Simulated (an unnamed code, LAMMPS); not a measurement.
**Structural relaxation of water on MgO(100), from a frame at 300 K (142 atoms)**

Aim: bring water on MgO(100), from a frame at 300 K (142 atoms) to a nearby minimum of the energy and see what moves.

Program: the unnamed code. Level of theory: Kohn-Sham DFT, RPBE+D4, PAW (set soft_2), plane waves. Results are calculated unless marked as measured.

## Step 1: Starting point

The cell holds 142 atoms: 32 Mg, 58 O and 52 H. Its edges and angles: a = 8.420 Å, b = 8.420 Å, c = 19.919 Å, α = 90.0°, β = 90.0°, γ = 90.0°. It derives from MgO (MgO(100), 4 layers, 2 x 2 surface cells, a = 4.21 A). 26 H2O placed at random, at 0.997 g/cm³, on a fixed slab of MgO(100), 4 layers, 2 x 2 surface cells, a = 4.21 Å, filling the gap to the slab's periodic image; overlaps pushed apart, then 10 ps at 400 K with SPC/E water (Berendsen, Grigera and Straatsma, J. Phys. Chem. 91, 6269 (1987)); UFF radii (Rappe et al., J. Am. Chem. Soc. 114, 10024 (1992)) and scaled formal charges on the fixed solid. Snapshot after 20 ps at 300 K and fixed volume. Regions: solid, 64 atoms (32 Mg and 32 O); liquid, 78 atoms (26 O and 52 H).

What the set-up can't give: The network of contacts between molecules at the start is that of the classical potential that made the cell. The Brillouin zone is sampled at Γ only, in a cell whose shortest periodic width is 8 Å.

## Step 2: How the cell was made

A classical potential supplies the starting structure, since it reaches far longer times than DFT.

This step: classical MD, SPC/E water (Berendsen, Grigera and Straatsma, J. Phys. Chem. 91, 6269 (1987)); UFF radii (Rappe et al., J. Am. Chem. Soc. 114, 10024 (1992)) and scaled formal charges on the fixed solid (LAMMPS 22 Jul 2025 - Update 4).

File in.lmp:

```
# water on MgO(100)
units real
atom_style full
boundary p p p
bond_style harmonic
angle_style harmonic
dihedral_style opls
improper_style harmonic
special_bonds lj 0 0 0.5 coul 0 0 0.75
read_data data.lmp
group solid id <= 64
group liq subtract all solid
fix hold solid setforce 0 0 0
neigh_modify exclude group solid solid
neigh_modify delay 0 every 1 check yes one 4000
comm_modify cutoff 12.0
timestep 0.5
thermo_style custom step time temp pe press density
compute tl liq temp
thermo_modify temp tl
thermo_modify norm yes
# push overlapping molecules apart
pair_style soft 2.6
pair_coeff * * 0.0
variable a equal ramp(1,60)
fix ad all adapt 1 pair soft a * * v_a
velocity liq create 400 358818 mom yes dist gaussian
fix lim liq nve/limit 0.03
fix lan liq langevin 400 400 50 358819 zero yes
thermo 1000
run 3000 post no
unfix ad
pair_style lj/cut/coul/long 7.6
pair_modify mix arithmetic
# [... 23 lines left out ...]
compute msd liq msd com yes
thermo 5000
fix md liq nvt temp 300 300 100
run 20000 post no
print "== T300: mean square displacement over the hold $(c_msd[4]:%.2f) A^2"
unfix md
uncompute msd
write_dump all custom T300.dump id type xs ys zs modify sort id
```

Launch:

```console
$ lmp -in in.lmp -log none -nocite
```

Numbers of over 12 decimals in the logs are rounded to 6 here.

The program printed:

```text
LAMMPS (22 Jul 2025 - Update 4)
Reading data file ...
  orthogonal box = (0 0 0) to (8.42 8.42 19.91867)
  142 atoms
  orthogonal box = (0 0 0) to (8.42 8.42 19.91867)
  52 bonds
  26 angles
WARNING: Temperature for thermo pressure is not for group all
   Step          Time           Temp          PotEng         Press         Density
         0   0              400            0.22067355     5961.8287      2.0673431
      1000   500            388.73405      0.58168509     23440.542      2.0673431
      2000   1000           395.40362      0.46375465     23528.613      2.0673431
      3000   1500           345.21175      0.38438162     23371.595      2.0673431
PPPM initialization ...
  G vector (1/distance) = 0.37445348
  grid = 8 8 15
  estimated relative force accuracy = 6.4067555e-05
[... 21 lines left out ...]
      2500   1500           388.13042     -33.578002      519.57383      2.0673431
[... 4 lines left out ...]
WARNING: Neighbor exclusions used with KSpace solver may give inconsistent Coulombic energies
   Step          Time           Temp          PotEng         Press         Density
[... 4 lines left out ...]
WARNING: Neighbor exclusions used with KSpace solver may give inconsistent Coulombic energies
   Step          Time           Temp          PotEng         Press         Density
[... 2 lines left out ...]
     25000   24000          270.60006     -33.803116      2559.4174      2.0673431
     30000   29000          263.23344     -33.881896      1867.2965      2.0673431
     35000   34000          358.41032     -33.811495      3888.5028      2.0673431
     37000   36000          341.25588     -33.89115       301.50245      2.0673431
== T300: mean square displacement over the hold 16.84 A^2
```

The input also reads data.lmp (atoms, bonds and types; not printed here).

## Step 3: Single point at the start

A single point comes first, to see the forces before anything moves.

File input.yaml:

```yaml
crystal:
  lattice:
    - [8.42, 0.0, 0.0]
    - [0.0, 8.42, 0.0]
    - [0.0, 0.0, 19.91867]
  atoms:
    - { symbol: Mg, position: [0.0, 0.0, 0.0] }
    - { symbol: O, position: [0.25, 0.0, 0.0] }
    - { symbol: Mg, position: [0.0, 0.25, 0.10568] }
    - { symbol: O, position: [0.25, 0.25, 0.10568] }
    - { symbol: Mg, position: [0.25, 0.0, 0.10568] }
    - { symbol: O, position: [0.0, 0.0, 0.10568] }
    - { symbol: Mg, position: [0.25, 0.25, 0.0] }
    - { symbol: O, position: [0.0, 0.25, 0.0] }
    - { symbol: Mg, position: [0.0, 0.0, 0.21136] }
    - { symbol: O, position: [0.25, 0.0, 0.21136] }
    - { symbol: Mg, position: [0.0, 0.25, 0.31704] }
    - { symbol: O, position: [0.25, 0.25, 0.31704] }
    - { symbol: Mg, position: [0.25, 0.0, 0.31704] }
    - { symbol: O, position: [0.0, 0.0, 0.31704] }
    - { symbol: Mg, position: [0.25, 0.25, 0.21136] }
    - { symbol: O, position: [0.0, 0.25, 0.21136] }
    - { symbol: Mg, position: [0.0, 0.5, 0.0] }
    - { symbol: O, position: [0.25, 0.5, 0.0] }
    - { symbol: Mg, position: [0.0, 0.75, 0.10568] }
    - { symbol: O, position: [0.25, 0.75, 0.10568] }
    - { symbol: Mg, position: [0.25, 0.5, 0.10568] }
    - { symbol: O, position: [0.0, 0.5, 0.10568] }
    - { symbol: Mg, position: [0.25, 0.75, 0.0] }
    - { symbol: O, position: [0.0, 0.75, 0.0] }
    - { symbol: Mg, position: [0.0, 0.5, 0.21136] }
    - { symbol: O, position: [0.25, 0.5, 0.21136] }
    - { symbol: Mg, position: [0.0, 0.75, 0.31704] }
    - { symbol: O, position: [0.25, 0.75, 0.31704] }
    - { symbol: Mg, position: [0.25, 0.5, 0.31704] }
    - { symbol: O, position: [0.0, 0.5, 0.31704] }
    - { symbol: Mg, position: [0.25, 0.75, 0.21136] }
    - { symbol: O, position: [0.0, 0.75, 0.21136] }
    [... 104 atom lines left out ...]
    - { symbol: O, position: [0.86156, 0.05574, 0.55793] }
    - { symbol: H, position: [0.88201, 0.15834, 0.58169] }
    - { symbol: H, position: [0.9425, 0.97549, 0.57205] }
    - { symbol: O, position: [0.5354, 0.11682, 0.6006] }
    - { symbol: H, position: [0.64561, 0.14661, 0.58676] }
    - { symbol: H, position: [0.52494, 0.99852, 0.60092] }
kpoints:
  mp_grid: { grid: [1, 1, 1] }
hamiltonian:
  xc: rpbe
  dispersion: d4
scf:
  occupations: { method: fixed }
output:
  forces: true
  stress: true
  populations: true
  dos:
    method: { smearing: { sigma: 0.08 } }
    de: 0.1
    projected:
      site_lists:
        H: [H]
        Mg: [Mg]
        O: [O]
        solid: [0, 1, 2, 3, 4, 5, 6, 7, 8, 9, 10, 11, 12, 13, 14, 15, 16, 17, 18, 19, 20, 21, 22, 23, 24, 25, 26, 27, 28, 29, 30, 31, 32, 33, 34, 35, 36, 37, 38, 39, 40, 41, 42, 43, 44, 45, 46, 47, 48, 49, 50, 51, 52, 53, 54, 55, 56, 57, 58, 59, 60, 61, 62, 63]
        liquid: [64, 65, 66, 67, 68, 69, 70, 71, 72, 73, 74, 75, 76, 77, 78, 79, 80, 81, 82, 83, 84, 85, 86, 87, 88, 89, 90, 91, 92, 93, 94, 95, 96, 97, 98, 99, 100, 101, 102, 103, 104, 105, 106, 107, 108, 109, 110, 111, 112, 113, 114, 115, 116, 117, 118, 119, 120, 121, 122, 123, 124, 125, 126, 127, 128, 129, 130, 131, 132, 133, 134, 135, 136, 137, 138, 139, 140, 141]
  eigenvalues: true
```

Launch:

```console
$ dft run input.yaml --threads 4 --pin off --max-ram 8192MiB --backend cpu --events-out ev --progress --plain --runs-dir out
```

The program printed:

```text
Engine: dft, aarch64-unknown-linux-gnu
Pseudopotentials: kind: paw
Pseudopotential: Mg, paw, valence charge 10, recommended cutoff 420 eV (normal), Mg.paw
Pseudopotential: O, paw, valence charge 6, recommended cutoff 420 eV (normal), O.paw
Pseudopotential: H, paw, valence charge 1, recommended cutoff 420 eV (normal), H.paw
[... 5 lines on functional and potentials left out ...]
Crystal: 142 atoms, lattice volume = 1412.162 Å³
Basis set: ecut = 420 eV, 27567 PW (Γ), exchange–correlation on 120×120×270 points (8 copies of the dense FFT grid, shifted against one another)
Bands: 502, of which v1, the nominal top of the filled ones, is band 360 counted from 1 (359 counted from 0)
Symmetry: 1 space group operations
Space group: P1 (ITA 1), of the structure as read, at distance tolerance 1.1e-4 Å
k-points: 1
[... 9 lines on functional and potentials left out ...]
Initial density: superposition of atomic densities (neutral atoms: chi_scale 0, normalization atom), corrected by the library's trained network
Initial wavefunctions: pseudopotential atomic-orbital guess
Functional: x = rpbe, c = pbe(β = 0.066725)
SCF iter   1: F=—  HF=-95615.027829 eV  |F-HF|=—  |Δ(HF+E_count)|=         —  Δρ=5.17e-3  dr2=5.47e-1  ethr=1.77e-3  ⟨swp⟩=5.0  Hψ=1783  notcnv=0  defer=140
preconditioner: auto → Resta (q_TF=auto, 2.439 Å⁻¹)  ε∞=2.6  [insulator: Δε(μ)=3.260 eV  Ē_g=16.579 eV  n_scr=346 (ndim 8)  ℏωp=21.3 eV  f_vac=0.218  ε∞_Penn≈2.6]
SCF iter   2: F=—  HF=-95614.859392 eV  |F-HF|=—  |Δ(HF+E_count)|=   1.68e-1  Δρ=2.65e-3  dr2=1.17e-1  ethr=7.60e-5  ⟨swp⟩=2.0  Hψ=660  notcnv=0  defer=140
SCF iter   3: F=—  HF=-95614.807364 eV  |F-HF|=—  |Δ(HF+E_count)|=   5.20e-2  Δρ=1.06e-3  dr2=3.10e-2  ethr=1.63e-5  ⟨swp⟩=3.0  Hψ=542  notcnv=0  defer=140
SCF iter   4: F=—  HF=-95614.796092 eV  |F-HF|=—  |Δ(HF+E_count)|=   1.13e-2  Δρ=3.74e-4  dr2=2.43e-3  ethr=4.30e-6  ⟨swp⟩=3.0  Hψ=664  notcnv=0  defer=140
SCF iter   5: F=—  HF=-95614.795243 eV  |F-HF|=—  |Δ(HF+E_count)|=   8.49e-4  Δρ=2.39e-4  dr2=7.07e-4  ethr=3.37e-7  ⟨swp⟩=2.0  Hψ=599  notcnv=0  defer=140
SCF iter   6: F=—  HF=-95614.795034 eV  |F-HF|=—  |Δ(HF+E_count)|=   2.08e-4  Δρ=7.59e-5  dr2=7.77e-5  ethr=9.81e-8  ⟨swp⟩=2.0  Hψ=580  notcnv=0  defer=140
SCF iter   7: F=—  HF=-95614.781119 eV  |F-HF|=—  |Δ(HF+E_count)|=   1.39e-2  Δρ=2.99e-5  dr2=9.53e-6  ethr=1.08e-8  ⟨swp⟩=3.0  Hψ=878  notcnv=0  defer=140
SCF iter   8: F=—  HF=-95614.781123 eV  |F-HF|=—  |Δ(HF+E_count)|=   3.73e-6  Δρ=1.50e-5  dr2=2.40e-6  ethr=1.32e-9  ⟨swp⟩=3.0  Hψ=706  notcnv=0  defer=140
SCF iter   9: F=—  HF=-95614.781123 eV  |F-HF|=—  |Δ(HF+E_count)|=   2.69e-7  Δρ=6.17e-6  dr2=4.43e-7  ethr=3.33e-10  ⟨swp⟩=2.0  Hψ=597  notcnv=0  defer=140
SCF iter  10: F=-95614.781123 eV  HF=-95614.781123 eV  |F-HF|=2.55e-8  |Δ(HF+E_count)|=   1.07e-7  Δρ=1.89e-6  dr2=4.27e-8  ethr=1.39e-11  ⟨swp⟩=17.0  Hψ=3635  notcnv=0
SCF 1 converged in 10 iterations: F = -95614.781123 eV  dr2 = 4.27e-8
  greatest PAW one-centre occupation: 1.000 electrons in one spin orbital (limit 2), on the Mg atom at site 14 (counted from 0), in its partial waves of l = 0
SCF converged after 10 iterations
Free energy (F): -95614.781123 eV
Harris-Foulkes:  -95614.781123 eV  (|F-HF|=2.55e-8)
Internal energy: -95614.781123 eV  (E = F + TS)
E sigma→0 (E₀):  -95614.781123 eV
Fermi energy:    3.262413 eV
--- Per-component energies (eV) ---
  E_band       = -13135.170911
  E_kinetic    = 13436.937650
  E_local      = -252731.418411  (includes V_loc(G=0)·N_el)
  E_nonlocal   = 5855.834628
  E_hartree    = 115283.006463
  E_xc         = -5753.925204
  E_vxc        = -7337.966099  (∫ρ·V_xc dr)
  E_paw        = -18714.195661  (= ΣΔE_a)
  E_vpaw       = -2924.632957  (= ΣTr[D̂ρ^β])
  E_aug_tail   = 0.082788  (compensation charges beyond the density's cutoff)
  E_ewald      = 47037.322815
  E_disp       = -26.396569  (pairwise vdW)
  E_core_change = -2.029621  (= ΣΔE_core)
  E_smearing   = -0.000000  (= −TS)
  E_closure    = 0.000000  (closes the sum)
  Σ components = -95614.781123   (vs F -95614.781123, Δ=0.00e0)
--- Forces (eV/Å), atoms counted from 1 ---
  atom   1  Mg    -0.10611673     0.23455646     0.31452293
  atom   2  O      0.06170817     0.22651122    -0.28544632
  atom   3  Mg    -0.02898632    -0.02054136    -0.05533558
  atom   4  O      0.07112117     0.07875712    -0.04659415
  atom   5  Mg    -0.02212840    -0.00440126    -0.03892415
  atom   6  O      0.01234407    -0.02579057     0.12540934
  atom   7  Mg    -0.36540034    -0.33794272     0.51022954
  atom   8  O      0.05469641     0.01012070    -0.28913042
  atom   9  Mg     0.04913968     0.05631107    -0.33737844
  atom  10  O     -0.10763687    -0.06408580    -0.00348477
  atom  11  Mg    -0.10703969     0.63705329     0.03702947
  atom  12  O     -0.12041785    -0.32473715     0.09433364
  atom  13  Mg     0.73208302     0.18225341    -0.65716709
  atom  14  O      0.11360033    -0.23037011     0.70321747
[...]
atom 141  H     -0.98739610    -1.03702585     0.35195033
  atom 142  H      0.15179988     0.68236449     0.14399909
  max |Σ_I F_I| component: 5.88e-4 eV/Å
--- Stress (GPa, compression-positive) ---
       -2.881847       0.407645      -0.150471
        0.407645      -2.489227       0.209041
       -0.150471       0.209042       0.049015
  P = ⅓ Tr σ = -1.7740 GPa (-17.740 kbar)
--- Band table (eV) ---
  k-point 0: bands = ["-70.0955", "-69.8966", "-69.8958", "-69.8864", [... 486 levels ...], "15.1521", "15.1713", "15.1757", "15.1838", "15.1946", "15.1977", "15.2172", "15.2275", "15.2624", "15.2739", "15.2861", "15.3878"]
--- Löwdin populations: 142 sites ---
  site symbol       q [e]
     0     Mg      8.4431
     1      O      7.3909
     2     Mg      8.4634
[...]
141      H      0.6005
  spilling = 0.009518 (of n_electrons = 720.000000)
```

Elapsed: 36 s, on 4 threads of Arm Neoverse V1, shared host; peak memory 2 GiB.

In the SCF lines HF is the Harris–Foulkes energy and dr2 the Hartree energy of the density residual, in eV; the loop may stop once dr2 is under the threshold and the program's other checks hold. Hψ counts applications of the Hamiltonian.

Numbers from this run:

| Property | Result |
| --- | --- |
| free energy | -95614.7811 eV |
| free energy per atom | -673.3435 eV/atom |
| SCF cycles | 10 |
| pressure | -1.774 GPa |
| r.m.s. force component | 0.4392 eV/Å |
| longest force | 1.592 eV/Å |
| Fermi energy | 3.262 eV |
| gap (highest filled to lowest empty level) | 2.655 eV |
| spilling of the projection | 0.009518 |

The r.m.s. force component of 0.44 eV/Å and the pressure of -1.8 GPa set the starting point.

Neighbours are counted within 1.21 Å (O-H), 2.42 Å (O-Mg).

Length of the force by element and coordination:

```tsv
element	coordination	atoms	mean length of the force (eV/Å)	spread	least	most
H	all	52	0.974	0.286	0.308	1.59
Mg	all	32	0.363	0.308	0.045	1.08
Mg	5	16	0.603	0.256	0.0944	1.08
Mg	6	16	0.123	0.0974	0.045	0.346
O	all	58	0.485	0.364	0.0639	1.47
O	2	26	0.699	0.352	0.232	1.47
O	5	16	0.503	0.263	0.0639	1.15
O	6	16	0.119	0.0385	0.0788	0.222
```

(Part 1 of 3 ends here.)

[Logs are printed without paths, hosts, clocks, repeated set-up lines and the standing remarks that a program may print on its own settings, such as how far it seeks lower states.]

[Hosts, paths, dates, database ids (printed as entryN), source tags and the programs' standing remarks are cut or masked in the printed files.]
